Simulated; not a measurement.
# hypothetical NaGdF3: which magnetic order is lowest

Does hypothetical NaGdF3 prefer parallel or opposed moments?

Method: PBEsol; plane-wave spin-polarised DFT, collinear, default PAW files, relaxation of atoms and cell.

### Step 1. The starting structure

The structure is cubic, space group Pm-3m (No. 221). Conventional cell: a = 4.785 Å, b = 4.785 Å, c = 4.785 Å, α = 90.00°, β = 90.00°, γ = 90.00°. Nearest to Na lie 12 F at 3.38 Å. Nearest to Gd lie 6 F at 2.39 Å. Nearest to F lie 2 Gd at 2.39 Å. invented: CsEuCl3 (Pm-3m) with Na for Cs, F for Cl, Gd for Eu. Farther neighbours and most contacts between anions are not listed.

### Step 2. A first, coarse relaxation

Lattice and positions are set free, within the symmetry that the program keeps.

File input.yaml:

```yaml
crystal:
  lattice:
    - [4.785153, 0.0, 0.0]
    - [0.0, 4.785153, 0.0]
    - [0.0, 0.0, 4.785153]
  atoms:
    - { symbol: Na, position: [0.0, 0.0, 0.0] }
    - { symbol: Gd, position: [0.5, 0.5, 0.5], spin: 7.0 }
    - { symbol: F, position: [0.5, 0.5, 0.0] }
    - { symbol: F, position: [0.5, 0.0, 0.5] }
    - { symbol: F, position: [0.0, 0.5, 0.5] }
magnetization:
  spin_polarized: true
kpoints:
  mp_grid: { grid: [4, 4, 4] }
hamiltonian:
  xc: pbesol
scf:
  occupations: { method: fermi_dirac, width: 0.1 }
  lower_state_search: "off"
relax:
  adjacent_minimum: "off"
  f_tol: 0.05
  max_steps: 40
  cell: { stress_tol: 0.5 }
```

On the command line:

```
$ dft run input.yaml --threads 2 --pin off --max-ram 5120MiB --backend cpu --events-out ev --progress --plain --runs-dir out
```

Numbers of over 12 decimals in the logs are rounded to 6 here.

Log:

```text
Engine: dft, aarch64-unknown-linux-gnu
Pseudopotentials: kind: paw
Pseudopotential: Na, paw, valence charge 9, recommended cutoff 420 eV (normal), Na.paw
Pseudopotential: Gd, paw, valence charge 18, recommended cutoff 420 eV (normal), Gd.paw
Pseudopotential: F, paw, valence charge 7, recommended cutoff 420 eV (normal), F.paw
Functional definition: PBEsol
  exchange = pbesol_x
  correlation = pbesol_c
Crystal: 5 atoms, lattice volume = 109.569 Å³
Basis set: ecut = 420 eV, 2103 PW (Γ), exchange–correlation on 64×64×64 points (8 copies of the dense FFT grid, shifted against one another)
Bands: 33, of which v1, the nominal top of the filled ones, is band 24 counted from 1 (23 counted from 0)
Symmetry: 48 space group operations
Space group: Pm-3m (ITA 221), of the structure as read, at distance tolerance 4.8e-5 Å
Magnetic group: BNS 221.92 (UNI 1594), of the structure as read, at distance tolerance 4.8e-5 Å
k-points: 10 of 64
Non-local potential: Na, projectors of the file, l = 0: 3, l = 1: 2, l = 2: 1
Non-local potential: Gd, projectors of the file, l = 0: 3, l = 1: 2, l = 2: 2, l = 3: 3
Non-local potential: F, projectors of the file, l = 0: 2, l = 1: 2, l = 2: 1
PAW form: soft (Blöchl's): semilocal exchange-correlation on the pseudo side does not see the compensation charge
PAW frozen core: Na, regenerated for the run's functional, and the local potential with it (the file was generated under x = pbe(κ = 0.804, μ = 0.219515), c = pbe(β = 0.066725))
PAW frozen core: Gd, regenerated for the run's functional, and the local potential with it (the file was generated under x = pbe(κ = 0.804, μ = 0.219515), c = pbe(β = 0.066725))
PAW frozen core: F, regenerated for the run's functional, and the local potential with it (the file was generated under x = pbe(κ = 0.804, μ = 0.219515), c = pbe(β = 0.066725))
PAW one-centre angular grid: Na, 110 points (default); XC on 64 Gauss nodes
PAW one-centre angular grid: Gd, 590 points (default); XC on 64 Gauss nodes
PAW one-centre angular grid: F, 110 points (default); XC on 64 Gauss nodes
Initial density: superposition of atomic densities (chi_scale 0.1, normalization cell, long waves kept (reshape's long-wave potential 0.01 eV rms))
Starting moments: Σ|m| = 7 μB on 1 of 5 sites
Initial wavefunctions: pseudopotential atomic-orbital guess
Functional: x = pbesol(κ = 0.804, μ = 0.123457), c = pbesol(β = 0.046)
SCF iter   1: F=—  HF=-13159.922577 eV  |F-HF|=—  |Δ(HF+E_count)|=         —  Δρ=5.20e-1 (↑2.56e-1 ↓5.20e-1)  dr2=7.22e2  dr2_m=2.73e1  M=0.929 μB ∫|m|=0.953 μB  β_m=0.02  ethr=3.10e-3  ⟨swp⟩=5.2  Hψ=2557  notcnv=0
Mixer restart at iter 1: flushing history
preconditioner: auto → Kerker (q_TF=auto, 2.378 Å⁻¹)  [metal: Δε(μ)=0.022 eV  Ē_g=10.222 eV  σ=0.100 eV  W_gap=0.06  n_scr=26 (ndim 8)  ℏωp=20.1 eV  f_vac=0.065  D(μ)=6.56/eV (n_scr^D=80)]
spin=Collinear: Kerker preconditioning applied to the charge; magnetization (m = ρ↑ − ρ↓) channel mixes plain (no charge-response kernel on spin).
SCF iter   2: F=—  HF=-13140.601290 eV  |F-HF|=—  |Δ(HF+E_count)|=    1.93e1  Δρ=4.95e-1 (↑2.36e-1 ↓4.95e-1)  dr2=6.46e2  dr2_m=2.54e1  M=0.951 μB ∫|m|=0.952 μB  β_m=0.02  ethr=3.10e-3  ⟨swp⟩=2.9  Hψ=1404  notcnv=0  defer=28
Mixer restart at iter 2: flushing history
SCF iter   3: F=—  HF=-13123.836163 eV  |F-HF|=—  |Δ(HF+E_count)|=    1.68e1  Δρ=4.34e-1 (↑2.12e-1 ↓4.34e-1)  dr2=5.15e2  dr2_m=1.86e1  M=1.419 μB ∫|m|=1.419 μB  β_m=0.03  ethr=3.10e-3  ⟨swp⟩=3.0  Hψ=1339  notcnv=0  defer=26
Mixer restart at iter 3: flushing history
SCF iter   4: F=—  HF=-13115.459305 eV  |F-HF|=—  |Δ(HF+E_count)|=    8.38e0  Δρ=1.48e-1 (↑1.48e-1 ↓1.02e-1)  dr2=3.09e1  dr2_m=1.04e1  M=5.999 μB ∫|m|=6.000 μB  β_m=0.82  ethr=3.10e-3  ⟨swp⟩=2.9  Hψ=1381  notcnv=0  defer=31
Mixer restart at iter 4: flushing history
[...]
SCF iter  25: F=—  HF=-13111.835168 eV  |F-HF|=—  |Δ(HF+E_count)|=   1.91e-8  Δρ=9.97e-6 (↑1.67e-6 ↓9.97e-6)  dr2=1.88e-7  dr2_m=2.02e-8  M=6.661 μB ∫|m|=6.687 μB  β_m=0.97  ethr=1.35e-9  ⟨swp⟩=1.5  Hψ=729  notcnv=0
SCF iter  26: F=—  HF=-13111.835168 eV  |F-HF|=—  |Δ(HF+E_count)|=   5.74e-9  Δρ=8.67e-6 (↑1.64e-6 ↓8.67e-6)  dr2=1.36e-7  dr2_m=1.51e-8  M=6.661 μB ∫|m|=6.687 μB  β_m=0.93  ethr=2.08e-10  ⟨swp⟩=3.3  Hψ=1746  notcnv=0
SCF iter  27: F=-13111.835168 eV  HF=-13111.835168 eV  |F-HF|=2.73e-9  |Δ(HF+E_count)|=   9.19e-9  Δρ=1.77e-6 (↑3.14e-7 ↓1.77e-6)  dr2=4.57e-9  dr2_m=8.39e-10  M=6.661 μB ∫|m|=6.687 μB  ethr=2.08e-10  ⟨swp⟩=3.1  Hψ=1722  notcnv=0
SCF 1 converged in 27 iterations: F = -13111.835168 eV  dr2 = 4.57e-9
[...]
relax step   1: F+E_penalty+E_count = -13111.83516834 eV  Δ(F+E_penalty+E_count) = +0.000e0 eV  max|allowed force component| = 2.594e-29 eV/Å  Δτ_max = 0.0000 Å  P = -6.142 GPa  Ω = 109.569 Å³  (27 SCF iters, dr2 threshold 1.00e-7 eV, accepted)
[...]
relax step   2: F+E_penalty+E_count = -13112.18239446 eV  Δ(F+E_penalty+E_count) = -3.472e-1 eV  max|allowed force component| = 1.934e-29 eV/Å  Δτ_max = 0.0000 Å  P = +0.486 GPa  Ω = 94.313 Å³  energy of the carried Pulay correction = +3.652e-2 eV  (11 SCF iters, dr2 threshold 5.00e-7 eV, accepted)
[...]
relax step   3: F+E_penalty+E_count = -13112.16705950 eV  Δ(F+E_penalty+E_count) = +1.533e-2 eV  max|allowed force component| = 6.607e-30 eV/Å  Δτ_max = 0.0000 Å  P = +0.107 GPa  Ω = 94.313 Å³  stress off target by 1.07e-1 GPa  SCF on the basis re-selected at this cell (its energy is not comparable with the rows above)  (7 SCF iters)
basis re-selected at this cell: Δ(F+E_penalty+E_count) = +1.533e-2 eV, ΔP = -0.380 GPa vs the last step (what re-selecting the basis moved, of the pressure what is left beyond the Pulay correction that the steps carried, after the strain that the cell walked since its last selection, with what the two solves' SCF thresholds leave and, on support functions, any second-order correction that the steps lacked; it is no m [...]
SCF converged after 7 iterations
Magnetization: 6.7042 μB (27.3521 up, 20.6479 down)
Absolute magnetization: 6.7218 μB (∫|ρ↑−ρ↓|, with the PAW one-centre terms)
Spin contamination: 0.0398 ħ² per cell (⟨S²⟩ above its minimum at these occupations)
Per-site moments (μB) at R_I (Å): [(-0.00134063, 1.327698), (6.513416, 0.938825), (0.00162857, 0.938825), (0.00162857, 0.938825), (0.00162857, 0.938825)]
Free energy (F): -13112.167060 eV
Harris-Foulkes:  -13112.167060 eV  (|F-HF|=4.19e-9)
Internal energy: -13112.037083 eV  (E = F + TS)
E sigma→0 (E₀):  -13112.102071 eV
Entropy (-TS):   -0.129976 eV (-25.995 meV/atom)
Fermi energy:    7.875769 eV
--- Per-component energies (eV) ---
  E_band       = -437.100992
  E_kinetic    = 1134.125700
  E_local      = -5894.849069  (includes V_loc(G=0)·N_el)
  E_nonlocal   = 644.975197
  E_hartree    = 2316.479315
  E_xc         = -502.268279
  E_vxc        = -601.542553  (∫ρ·V_xc dr)
  E_paw        = -7189.204609  (= ΣΔE_a)
  E_vpaw       = -352.770739  (= ΣTr[D̂ρ^β])
  E_aug_tail   = 0.006150  (compensation charges beyond the density's cutoff)
  E_ewald      = -3622.144681
  E_core_change = 0.843192  (= ΣΔE_core)
  E_smearing   = -0.129976  (= −TS)
  E_closure    = -0.000000  (closes the sum)
  Σ components = -13112.167060   (vs F -13112.167060, Δ=0.00e0)
--- Forces (eV/Å), atoms counted from 1 ---
  atom   1  Na    -0.00000000     0.00000000     0.00000000
  atom   2  Gd     0.00000000     0.00000000    -0.00000000
  atom   3  F     -0.00000000     0.00000000    -0.00000000
  atom   4  F      0.00000000     0.00000000    -0.00000000
  atom   5  F     -0.00000000     0.00000000     0.00000000
  max |Σ_I F_I| component: 4.90e-30 eV/Å
--- Stress (GPa, compression-positive) ---
        0.106909       0.000000       0.000000
        0.000000       0.106909       0.000000
        0.000000       0.000000       0.106909
  P = ⅓ Tr σ = 0.1069 GPa (1.069 kbar)
--- Relaxed structure (2 steps of the walk, 2 accepted, 1 SCFs on fresh bases) ---
  F+E_penalty+E_count = -13112.16705950 eV   max|allowed force component| = 6.607e-30 eV/Å   (the final SCF, on the basis selected at the relaxed cell)
  cell:  # Å, volume = 94.3130 Å³
    - [4.551877, 0, 0]
    - [0, 4.551877, 0.0]
    - [0, 0.0, 4.55187679125]
  atoms:
    - { symbol: Na, position: [0, 0, 0] }
    - { symbol: Gd, position: [0.5, 0.5, 0.5] }
    - { symbol: F, position: [0.5, 0.5, 0] }
    - { symbol: F, position: [0.5, 0, 0.5] }
    - { symbol: F, position: [0, 0.5, 0.5] }
```

Run time: 7.3 s. Hardware: 2 threads of Arm Neoverse V2, shared host; peak memory 0.38 GiB; 14 s of CPU time.

The steps of the relaxation:

```tsv
step	energy less that of the first step (eV)	largest force component (eV/Å)	pressure (GPa)	volume (Å³)
1	0.0000	0.0000	-6.14	109.57
2	-0.3472	0.0000	0.49	94.31
3*	-0.3319	0.0000	0.11	94.31
```

Relaxation steps marked * repeat the geometry before them on a plane-wave basis chosen anew for their cell, so energy and pressure can jump there.

Forces are held to the 48 operations that the run works with; a distortion that breaks them can't arise in this run.

```tsv
conventional cell, symmetrised	before	after	change
a (Å)	4.785	4.552	-4.9 %
b (Å)	4.785	4.552	-4.9 %
c (Å)	4.785	4.552	-4.9 %
volume (Å³/atom)	21.91	18.86	-13.9 %
```

Final coordinates:

```xyz
5
Lattice="4.5519 0.0000 0.0000 0.0000 4.5519 0.0000 0.0000 0.0000 4.5519" Properties=species:S:1:pos:R:3 pbc="T T T"
Na    0.0000    0.0000    0.0000
Gd    2.2759    2.2759    2.2759
F     2.2759    2.2759    0.0000
F     2.2759    0.0000    2.2759
F     0.0000    2.2759    2.2759
```

The relaxation ends with a pressure of 0.11 GPa.

### Step 3. Relaxation

This relaxation starts from the cell in which the run before ended, with a plane-wave basis chosen for that cell.

input.yaml, the sections that differ from step 2:

```yaml
crystal:
  lattice:
    - [4.55187679, 0.0, 0.0]
    - [0.0, 4.55187679, 0.0]
    - [0.0, 0.0, 4.55187679]
  atoms:
    - { symbol: Na, position: [0.0, 0.0, 0.0] }
    - { symbol: Gd, position: [0.5, 0.5, 0.5], spin: 7.0 }
    - { symbol: F, position: [0.5, 0.5, 0.0] }
    - { symbol: F, position: [0.5, 0.0, 0.5] }
    - { symbol: F, position: [0.0, 0.5, 0.5] }
kpoints:
  mp_grid: { grid: [6, 6, 6] }
relax:
  adjacent_minimum: "off"
  f_tol: 0.01
  max_steps: 60
  cell: {}
# magnetization, hamiltonian, scf: as in step 2
```

Log:

```text
[...]
Crystal: 5 atoms, lattice volume = 94.313 Å³
Basis set: ecut = 420 eV, 1839 PW (Γ), exchange–correlation on 64×64×64 points (8 copies of the dense FFT grid, shifted against one another)
Bands: 33, of which v1, the nominal top of the filled ones, is band 24 counted from 1 (23 counted from 0)
Symmetry: 48 space group operations
[...]
k-points: 20 of 216
[...]
Starting moments: Σ|m| = 7 μB on 1 of 5 sites
[...]
SCF iter   1: F=—  HF=-13152.342891 eV  |F-HF|=—  |Δ(HF+E_count)|=         —  Δρ=5.54e-1 (↑2.70e-1 ↓5.54e-1)  dr2=6.80e2  dr2_m=2.72e1  M=0.732 μB ∫|m|=0.733 μB  β_m=0.02  ethr=3.10e-3  ⟨swp⟩=5.2  Hψ=5135  notcnv=0
[...]
SCF iter  12: F=—  HF=-13111.681427 eV  |F-HF|=—  |Δ(HF+E_count)|=   3.47e-1  Δρ=1.17e-2 (↑1.00e-2 ↓1.17e-2)  dr2=3.78e-1  dr2_m=9.79e-4  M=6.762 μB ∫|m|=6.785 μB  β_m=0.30  ethr=1.18e-3  ⟨swp⟩=1.9  Hψ=1549  notcnv=0  defer=12
[...]
spin-set hold released at iteration 12 (site moments contracting): the magnetisation degrees of freedom join the quasi-Newton model from the next iteration; the mixer history was flushed
SCF iter  13: F=—  HF=-13111.940738 eV  |F-HF|=—  |Δ(HF+E_count)|=   2.59e-1  Δρ=7.26e-3 (↑6.10e-3 ↓7.26e-3)  dr2=1.36e-1  dr2_m=2.33e-2  M=6.627 μB ∫|m|=6.641 μB  β_m=0.47  ethr=7.87e-4  ⟨swp⟩=2.0  Hψ=1745  notcnv=0  defer=12
[...]
SCF iter  23: F=-13112.155813 eV  HF=-13112.155813 eV  |F-HF|=1.14e-8  |Δ(HF+E_count)|=   8.22e-8  Δρ=3.28e-6 (↑3.26e-6 ↓3.28e-6)  dr2=3.20e-8  dr2_m=2.35e-10  M=6.710 μB ∫|m|=6.724 μB  ethr=2.08e-10  ⟨swp⟩=3.8  Hψ=4900  notcnv=0
SCF 1 converged in 23 iterations: F = -13112.155813 eV  dr2 = 3.20e-8
[...]
relax step   1: F+E_penalty+E_count = -13112.15581291 eV  Δ(F+E_penalty+E_count) = +0.000e0 eV  max|allowed force component| = 3.318e-29 eV/Å  Δτ_max = 0.0000 Å  P = +0.109 GPa  Ω = 94.313 Å³  (23 SCF iters, dr2 threshold 1.00e-7 eV, accepted)
[...]
relax step   2: F+E_penalty+E_count = -13112.15539461 eV  Δ(F+E_penalty+E_count) = +4.183e-4 eV  max|allowed force component| = 6.206e-29 eV/Å  Δτ_max = 0.0000 Å  P = -0.017 GPa  Ω = 94.497 Å³  energy of the carried Pulay correction = -4.707e-4 eV  (7 SCF iters, dr2 threshold 2.94e-8 eV, accepted)
[...]
relax step   3: F+E_penalty+E_count = -13112.15596527 eV  Δ(F+E_penalty+E_count) = -5.707e-4 eV  max|allowed force component| = 7.058e-29 eV/Å  Δτ_max = 0.0000 Å  P = -0.006 GPa  Ω = 94.497 Å³  stress off target by 6.42e-3 GPa  SCF on the basis re-selected at this cell (its energy is not comparable with the rows above)  (6 SCF iters)
basis re-selected at this cell: Δ(F+E_penalty+E_count) = -5.707e-4 eV, ΔP = +0.010 GPa vs the last step (what re-selecting the basis moved, of the pressure what is left beyond the Pulay correction that the steps carried, after the strain that the cell walked since its last selection, with what the two solves' SCF thresholds leave and, on support functions, any second-order correction that the steps lacked; it is no m [...]
SCF converged after 6 iterations
Magnetization: 6.7092 μB (27.3546 up, 20.6454 down)
Absolute magnetization: 6.7249 μB (∫|ρ↑−ρ↓|, with the PAW one-centre terms)
[...]
Per-site moments (μB) at R_I (Å): [(-0.000463302, 1.328562), (6.515725, 0.939435), (0.001519, 0.939435), (0.001519, 0.939435), (0.001519, 0.939435)]
Free energy (F): -13112.155965 eV
[...]
Internal energy: -13112.026190 eV  (E = F + TS)
E sigma→0 (E₀):  -13112.091077 eV
Entropy (-TS):   -0.129776 eV (-25.955 meV/atom)
Fermi energy:    7.838433 eV
[...]
--- Stress (GPa, compression-positive) ---
       -0.006420       0.000000       0.000000
        0.000000      -0.006420       0.000000
        0.000000       0.000000      -0.006420
  P = ⅓ Tr σ = -0.0064 GPa (-0.064 kbar)
--- Relaxed structure (2 steps of the walk, 2 accepted, 1 SCFs on fresh bases) ---
[...]
cell:  # Å, volume = 94.4972 Å³
    - [4.554838, 0, 0.0]
    - [0, 4.554838, 0.0]
    - [0.0, 0.0, 4.554838]
  atoms:
    - { symbol: Na, position: [0, 0, 0] }
    - { symbol: Gd, position: [0.500000, 0.500000, 0.500000] }
    - { symbol: F, position: [0.500000, 0.500000, 0] }
    - { symbol: F, position: [0.500000, 0, 0.500000] }
    - { symbol: F, position: [0, 0.500000, 0.500000] }
```

Wall time 11 s (2 threads); peak memory 0.42 GiB.

Little changed from the start: no atom moved by 0.005 Å and no cell edge by 0.1 %.

(Part 1 of 2 ends here.)

[Logs and program files are shortened in this print: banners, set-up blocks, solver, clock and traceback lines can be left out without a mark of their own.]

[Logs are printed without paths, hosts, clocks, repeated set-up lines and the standing remarks that a program may print on its own settings, such as how far it seeks lower states.]

[Hosts, paths, dates, database ids (printed as entryN), source tags and the programs' standing remarks are cut or masked in the printed files.]

[Where a cell is said to come from a database of computed structures, the database is the Materials Project.]
